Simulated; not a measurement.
## Vibrations at H_i in YOF (P4/nmm)

Aim: the vibrational modes that H_i brings to YOF (P4/nmm) at charge +1. Model: a cell of 24 host atoms with 1 H put in, relaxed beforehand.

Method: plane-wave PAW DFT, LDA; finite-displacement force constants among the atoms nearest to a defect, the others at rest.

### 1. Set-up

The cell holds 25 atoms: 8 Y, 8 O, 8 F and 1 H. Its edges and angles: a = 7.558 Å, b = 7.558 Å, c = 7.558 Å, α = 120.1°, β = 120.1°, γ = 89.8°. It derives from YOF (space group P4/nmm). Nearest the centre at fractional (0.203, 0.315, 0.112): H25 at 0.20 Å, O9 at 0.86 Å, Y2 at 2.09 Å, O16 at 2.15 Å, O14 at 2.16 Å, Y5 at 2.30 Å, Y7 at 2.31 Å, F21 at 2.32 Å. The cell carries charge +1.

The cell's shortest repeat is 7.5 Å.

### 2. Vibrational modes, charge +1

Displacing only the atoms next to the defect is far cheaper than the whole cell and serves for modes that stay there; each atom costs up to six self-consistent solves.

The 8 atoms nearest to the defect's light atom are displaced in turn, the others stay at rest.

phon.qp1/input.yaml

```yaml
crystal:
  lattice:
    - [-3.77072651, 3.77072651, 5.35532771]
    - [3.77072651, -3.77072651, 5.35532771]
    - [3.77072651, 3.77072651, -5.35532771]
  atoms:
    - { symbol: "Y", position: [0.35628369023, 0.10691893382, 0.74932199962] }
    - { symbol: "Y", position: [0.36671264563, 0.62894121965, 0.26093949383] }
    - { symbol: "Y", position: [0.85817624508, 0.10446578253, 0.24499021464] }
    - { symbol: "Y", position: [0.85619876212, 0.60787771818, 0.75036948043] }
    - { symbol: "Y", position: [0.40686974023, 0.13396989479, 0.26025739036] }
    - { symbol: "Y", position: [0.39194436686, 0.64163930396, 0.74423011502] }
    - { symbol: "Y", position: [0.8724038881, 0.13399398699, 0.72580361943] }
    - { symbol: "Y", position: [0.8960880886, 0.64162565892, 0.24836765404] }
    - { symbol: O, position: [0.23677471831, 0.24672357958, 0.00859746381] }
    - { symbol: O, position: [0.25398200189, 0.75550757678, 0.50027496081] }
    - { symbol: O, position: [0.75080397861, 0.25025251795, 0.49818278764] }
    - { symbol: O, position: [0.74754303148, 0.74639939671, -0.00250453378] }
    - { symbol: O, position: [0.0026847935, 0.0035853114, 0.50435313372] }
    - { symbol: O, position: [0.00605674415, 0.49517948613, 4.868526e-05] }
    - { symbol: O, position: [0.497945801, 0.00364980766, -0.00034770682] }
    - { symbol: O, position: [0.49380827695, 0.49510880029, 0.4877585437] }
    - { symbol: F, position: [0.25323667724, 0.25018267136, 0.50125074516] }
    - { symbol: F, position: [0.25231105291, 0.7541013992, 0.00398745169] }
    - { symbol: F, position: [0.74771321797, 0.24998023375, -0.00449617418] }
    - { symbol: F, position: [0.74885683003, 0.75428120192, 0.50075408583] }
    - { symbol: F, position: [-0.00043739988, 0.00351915639, 0.00295429014] }
    - { symbol: F, position: [0.00096867181, 0.50185245566, 0.49943984114] }
    - { symbol: F, position: [0.49905967231, 0.00452390429, 0.50406735834] }
    - { symbol: F, position: [0.4926863912, 0.49476279709, 0.00109800966] }
    - { symbol: H, position: [0.18399866565, 0.30063476373, 0.11534330325] }
  host:
    repeats: [1, 1, 1]
    atoms:
      - { symbol: "Y", position: [0.35658367, 0.10658367, 0.75] }
      - { symbol: "Y", position: [0.35658367, 0.60658367, 0.25] }
      # ... 22 more atoms of the perfect host
total_charge: 1
basis:
  ecutwfc: 420
  xc_grid: 2
hamiltonian:
  xc: lda
kpoints:
  mp_grid: { grid: [1, 1, 1] }
scf:
  occupations: { method: fermi_dirac, width: 0.01 }
  max_iter: 80
output: {}
checkpoint:
  read: "../qp1.relax_smeared.run"
  write: "../phon.qp1.run"
  compress: false
  write_wavefunctions: false
  write_every: 100000
phonons:
  supercell: [1, 1, 1]
  displaced_sites: [1, 4, 6, 8, 13, 15, 20, 24]
```

Command:

```sh
$ dft run input.yaml --threads 4 --pin off --max-ram 7536MiB --backend cpu --events-out ev --progress --plain --runs-dir out
```

Numbers of over 12 decimals in the logs are rounded to 6 here.

The log of the run:

```text
[... repeated set-up lines and file paths are left out, and long positions are rounded to six places ...]
Engine: dft, x86_64-unknown-linux-gnu
Pseudopotentials: kind: paw
Pseudopotential: Y, paw, valence charge 11, recommended cutoff 420 eV (normal), Y.paw
Pseudopotential: O, paw, valence charge 6, recommended cutoff 420 eV (normal), O.paw
Pseudopotential: F, paw, valence charge 7, recommended cutoff 420 eV (normal), F.paw
Pseudopotential: H, paw, valence charge 1, recommended cutoff 420 eV (normal), H.paw
Functional definition: SPW92
  exchange = slater_x
  correlation = pw_c
Crystal: 25 atoms, lattice volume = 304.576 Å³
Basis set: ecut = 420 eV, 5961 PW (Γ), exchange–correlation on 108×108×108 points (8 copies of the dense FFT grid, shifted against one another)
Bands: 121, of which v1, the nominal top of the filled ones, is band 96 counted from 1 (95 counted from 0)
Symmetry: 1 space group operations
k-points: 1
Non-local potential: Y, projectors of the file, l = 0: 3, l = 1: 2, l = 2: 2, l = 3: 1
Non-local potential: O, projectors of the file, l = 0: 2, l = 1: 2, l = 2: 1
Non-local potential: F, projectors of the file, l = 0: 2, l = 1: 2, l = 2: 1
Non-local potential: H, projectors of the file, l = 0: 2, l = 1: 1
PAW form: soft (Blöchl's): semilocal exchange-correlation on the pseudo side does not see the compensation charge
PAW frozen core: Y, regenerated for the run's functional, and the local potential with it (the file was generated under x = pbe(κ = 0.804, μ = 0.219515), c = pbe(β = 0.066725))
PAW frozen core: O, regenerated for the run's functional, and the local potential with it (the file was generated under x = pbe(κ = 0.804, μ = 0.219515), c = pbe(β = 0.066725))
PAW frozen core: F, regenerated for the run's functional, and the local potential with it (the file was generated under x = pbe(κ = 0.804, μ = 0.219515), c = pbe(β = 0.066725))
PAW one-centre angular grid: Y, 590 points (default); XC on 64 Gauss nodes
PAW one-centre angular grid: O, 110 points (default); XC on 64 Gauss nodes
PAW one-centre angular grid: F, 110 points (default); XC on 64 Gauss nodes
PAW one-centre angular grid: H, 110 points (default); XC on 64 Gauss nodes
Initial density: read from a saved state, or passed on in memory by an earlier SCF of this step, an earlier step, the calling program or the single point that the run made first
Initial wavefunctions: those read from a saved state, or passed on in memory by an earlier step or the calling program
Functional: x = slater, c = lda
iter 1 solved again at ethr=2.08e-11 eV; its pass at ethr=3.10e-3 eV (dr2=3.99e-8 eV) is discarded
SCF iter   1: F=—  HF=-40834.045163 eV  |F-HF|=—  |Δ(HF+E_count)|=         —  Δρ=4.44e-6  dr2=4.00e-8  ethr=2.08e-11  ⟨swp⟩=2.0  Hψ=340  notcnv=0
preconditioner: auto → Resta (q_TF=auto, 2.526 Å⁻¹)  ε∞=3.8  [insulator: Δε(μ)=4.907 eV  Ē_g=16.981 eV  σ=0.010 eV  W_gap=1.00  n_scr=64 (ndim 8)  ℏωp=28.2 eV  f_vac=0.056  D(μ)=0.00/eV (n_scr^D=0)  ε∞_Penn≈3.8]
SCF iter   2: F=—  HF=-40834.045163 eV  |F-HF|=—  |Δ(HF+E_count)|=   4.85e-9  Δρ=1.97e-6  dr2=9.39e-9  ethr=2.08e-11  ⟨swp⟩=2.0  Hψ=200  notcnv=0
SCF iter   3: F=—  HF=-40834.045163 eV  |F-HF|=—  |Δ(HF+E_count)|=  5.82e-11  Δρ=1.01e-6  dr2=2.93e-9  ethr=4.89e-12  ⟨swp⟩=2.0  Hψ=175  notcnv=0
SCF iter   4: F=—  HF=-40834.045163 eV  |F-HF|=—  |Δ(HF+E_count)|=  8.00e-11  Δρ=3.39e-7  dr2=2.93e-10  ethr=1.52e-12  ⟨swp⟩=2.0  Hψ=171  notcnv=0
SCF iter   5: F=-40834.045163 eV  HF=-40834.045163 eV  |F-HF|=2.91e-11  |Δ(HF+E_count)|=  3.64e-11  Δρ=1.26e-7  dr2=3.94e-11  ethr=1.00e-12  ⟨swp⟩=5.0  Hψ=392  notcnv=0
SCF 1 converged in 5 iterations: F = -40834.045163 eV  dr2 = 3.94e-11
[...]
SCF 2 converged in 9 iterations: F = -40834.045119 eV  dr2 = 1.05e-12
[...]
SCF 3 converged in 5 iterations: F = -40834.045123 eV  dr2 = 1.15e-12
[...]
SCF 8 converged in 9 iterations: F = -40834.045067 eV  dr2 = 2.15e-12
[...]
SCF 9 converged in 5 iterations: F = -40834.045080 eV  dr2 = 1.28e-12
[...]
SCF 10 converged in 8 iterations: F = -40834.045153 eV  dr2 = 8.66e-13
[...]
SCF 11 converged in 4 iterations: F = -40834.045153 eV  dr2 = 4.89e-12
[...]
SCF 12 converged in 8 iterations: F = -40834.045111 eV  dr2 = 4.95e-12
[...]
SCF 13 converged in 4 iterations: F = -40834.045113 eV  dr2 = 2.68e-12
[...]
SCF 14 converged in 9 iterations: F = -40834.045057 eV  dr2 = 2.41e-12
[...]
SCF 45 converged in 4 iterations: F = -40834.045148 eV  dr2 = 3.60e-12
[...]
SCF 46 converged in 8 iterations: F = -40834.045151 eV  dr2 = 3.02e-13
[...]
SCF 47 converged in 5 iterations: F = -40834.045152 eV  dr2 = 9.47e-13
[...]
SCF 48 converged in 8 iterations: F = -40834.045140 eV  dr2 = 4.29e-12
[...]
SCF 49 converged in 5 iterations: F = -40834.045144 eV  dr2 = 1.09e-12
SCF converged after 5 iterations
Free energy (F): -40834.045163 eV
Harris-Foulkes:  -40834.045163 eV  (|F-HF|=2.91e-11)
Internal energy: -40834.045163 eV  (E = F + TS)
E sigma→0 (E₀):  -40834.045163 eV
Fermi energy:    10.917033 eV
--- Per-component energies (eV) ---
  E_band       = -793.599141
  E_kinetic    = 5523.605622
  E_local      = -10845.622145  (includes V_loc(G=0)·N_el)
  E_nonlocal   = 1434.982933
  E_hartree    = 3777.011367
  E_xc         = -2601.836861
  E_vxc        = -3173.670199  (∫ρ·V_xc dr)
  E_paw        = -24475.395232  (= ΣΔE_a)
  E_vpaw       = -1286.953663  (= ΣTr[D̂ρ^β])
  E_aug_tail   = 0.035528  (compensation charges beyond the density's cutoff)
  E_ewald      = -13651.144447
  E_core_change = 4.318072  (= ΣΔE_core)
  E_smearing   = -0.000000  (= −TS)
  E_closure    = -0.000000  (closes the sum)
  E_deformation_potential = 19.006618  (in the stress; not in F)
  Σ components = -40834.045163   (vs F -40834.045163, Δ=0.00e0)
--- Forces (eV/Å), atoms counted from 1 ---
  atom   1  Y     -0.00239533     0.00030998     0.00252758
  atom   2  Y      0.00255014     0.00032741     0.00220523
  [... 2 atoms left out ...]
  atom   5  Y      0.00114073    -0.00269565     0.00115162
  [... 1 atom left out ...]
  atom   7  Y      0.00102440     0.00230565     0.00044422
  [... 1 atom left out ...]
  atom   9  O      0.00335737    -0.00010877    -0.00261941
  atom  10  O     -0.00104949    -0.00001700     0.00035060
  [... 3 atoms left out ...]
  atom  14  O     -0.00074582    -0.00007836    -0.00016102
  [... 1 atom left out ...]
  atom  16  O     -0.00075627     0.00004458    -0.00010338
  atom  17  F      0.00070886    -0.00099556    -0.00046423
  [... 3 atoms left out ...]
  atom  21  F      0.00044002    -0.00003522    -0.00094947
  [... 3 atoms left out ...]
  atom  25  H     -0.00267206     0.00011189    -0.00044376
  max |Σ_I F_I| component: 1.76e-7 eV/Å
--- Band table (eV) ---
  k-point 0: bands = ["-31.0111", "-30.9663", "-30.8449", "-30.8085", [... 113 left out ...] "16.2834", "16.3086", "16.3212", "16.7632"]
--- Phonons: 48 displaced members + reference (amplitude 0.0025 Å, Σ member SCF iterations 313) ---
  symmetry images taken by strict's conditions (phonons.symmetry_images: auto; settled by no image being taken that strict refuses)
  force constants formed among 8 of 25 sites (Y 1, Y 4, Y 6, O 8, O 13, O 15, F 20, H 24); the other 17 at rest. The modes move the named sites alone.
  the frequencies, the zero-point energy and the sums are of the block with the acoustic sum rule laid on its rows. Row sums over every site: 6.3e-4 eV/Å² at the most
  transpose residual: 4.2e-4 eV/Å²
  largest component of a force at the reference: 3.4e-3 eV/Å on a named site, 3.0e-3 eV/Å on a site at rest
  frequencies among the named sites at Γ of the cell (cm⁻¹): 133.63 135.89 160.25 191.01 196.46 200.49 209.06 214.20 235.22 238.83 257.46 289.19 328.50 351.13 383.85 398.30 423.75 451.67 495.31 520.94 531.49 921.23 937.67 3450.68
  unstable modes among the named sites: 0
  frequencies as built, with no sum rule (cm⁻¹): 133.64 135.90 160.25 191.01 196.46 200.49 209.06 214.20 235.22 238.83 257.46 289.19 328.50 351.13 383.85 398.30 423.75 451.67 495.31 520.94 531.49 921.22 937.69 3450.68
  zero-point energy: 0.722593 eV/cell   skipped modes (ω ≤ 0): 0
  not written: the harmonic force-constant file, the file of eigenvectors (these modes' are written with the force constants), the density of states and the dispersion, which are of every site
```

Elapsed: 30 s, on 4 threads of Intel Xeon Platinum 8488C (Sapphire Rapids), shared host; peak memory 0.59 GiB.

Frequencies (cm⁻¹): 134, 136, 160, 191, 196, 200, 209, 214, 235, 239, 257, 289, 328, 351, 384, 398, 424, 452, 495, 521, 531, 921, 938, 3451.

The highest modes, neighbours within 0.3 cm⁻¹ together, with the atoms that hold the largest share of the mass-weighted motion:

| mode (cm⁻¹) | modes | mostly on | share |
| --- | --- | --- | --- |
| 3451 | 1 | H25 | 0.94 |
| 938 | 1 | H25 | 0.97 |
| 921 | 1 | H25 | 0.96 |
| 531 | 1 | 3 O atoms | 0.98 |
| 521 | 1 | 3 O atoms | 0.97 |
| 495 | 1 | 2 O atoms | 0.97 |
| 452 | 1 | 3 O atoms | 0.99 |
| 424 | 1 | 3 O atoms | 0.89 |
| 398 | 1 | 3 O atoms | 0.97 |
| 384 | 1 | 3 O atoms | 0.69 |
| 351 | 1 | 3 O atoms | 0.91 |
| 328 | 1 | 3 O atoms | 0.89 |

Displacements in the mode at 3451 cm⁻¹, the longest set to 1:

| atom | x | y | z |
| --- | --- | --- | --- |
| H25 | 0.81 | 0.00 | -0.58 |
| O9 | -0.05 | 0.00 | 0.04 |

The same force constants with one atom's mass changed (harmonic; one of equivalent atoms and modes; a selection: the three modes with most weight on each atom were tried, and rows pass where the shift fits the atom's share). 0.113 u is the muon, whose zero-point motion makes the harmonic value poor.

```csv
atom,mass (u),new mass (u),mode (cm⁻¹),with the new mass (cm⁻¹),old over new
H25,1.008,0.113,3451,10010,0.345
H25,1.008,0.113,938,2760,0.340
H25,1.008,0.113,921,2699,0.341
H25,1.008,2.014,3451,2514,1.372
H25,1.008,2.014,938,675,1.389
H25,1.008,2.014,921,668,1.380
H25,1.008,3.016,3451,2114,1.632
H25,1.008,3.016,938,567,1.653
H25,1.008,3.016,921,569,1.619
O16,15.999,17.999,495,484,1.024
O16,15.999,17.999,398,390,1.021
O9,15.999,17.999,384,374,1.027
O9,15.999,17.999,328,315,1.042
```

### 3. Results

```json
{"atoms displaced": "8", "highest modes": "3451, 938, 921, 531 cm⁻¹", "highest mode lies on": "H25, share 0.94"}
```

**Reading.** The highest mode among the displaced atoms lies at 3451 cm⁻¹, with a share of 0.94 on H25. More than 3 % above the host's highest zone-centre mode (618 cm⁻¹, from a linear-response run of the host's unit cell, which may be at another functional or a lower cutoff, so it is good to some per cent) lie 3451 cm⁻¹ (H25), 938 cm⁻¹ (H25), 921 cm⁻¹ (H25). A mode above the host's spectrum can't spread into the crystal, and holding atoms can only lower the highest mode, so that one is local unless the host has higher modes off the zone centre. In the relaxed cell the nearest neighbours of H25 are O9 at 0.98 Å, F21 at 2.15 Å and O16 at 2.20 Å. Deuterium moves the 3451 cm⁻¹ mode to 2514 cm⁻¹, a ratio of 1.372 against √2 = 1.414 for a hydrogen on a fixed wall. These values are harmonic: anharmonicity lowers a free stretch of hydrogen by some per cent, and for hydrogen in a short hydrogen bond or a bridge it is much larger. Limits: harmonic modes at zero temperature, the far atoms held, one cell of 25 atoms sampled at the zone centre, and LDA's own bond lengths, which move frequencies by a few per cent.

[Logs are printed without paths, hosts, clocks, repeated set-up lines and the standing remarks that a program may print on its own settings, such as how far it seeks lower states.]

[Hosts, paths, dates, database ids (printed as entryN), source tags and the programs' standing remarks are cut or masked in the printed files.]

[For some hosts the program warned that the k-mesh of the response run may be too coarse for force constants and the static dielectric constant; such warnings are not shown here.]
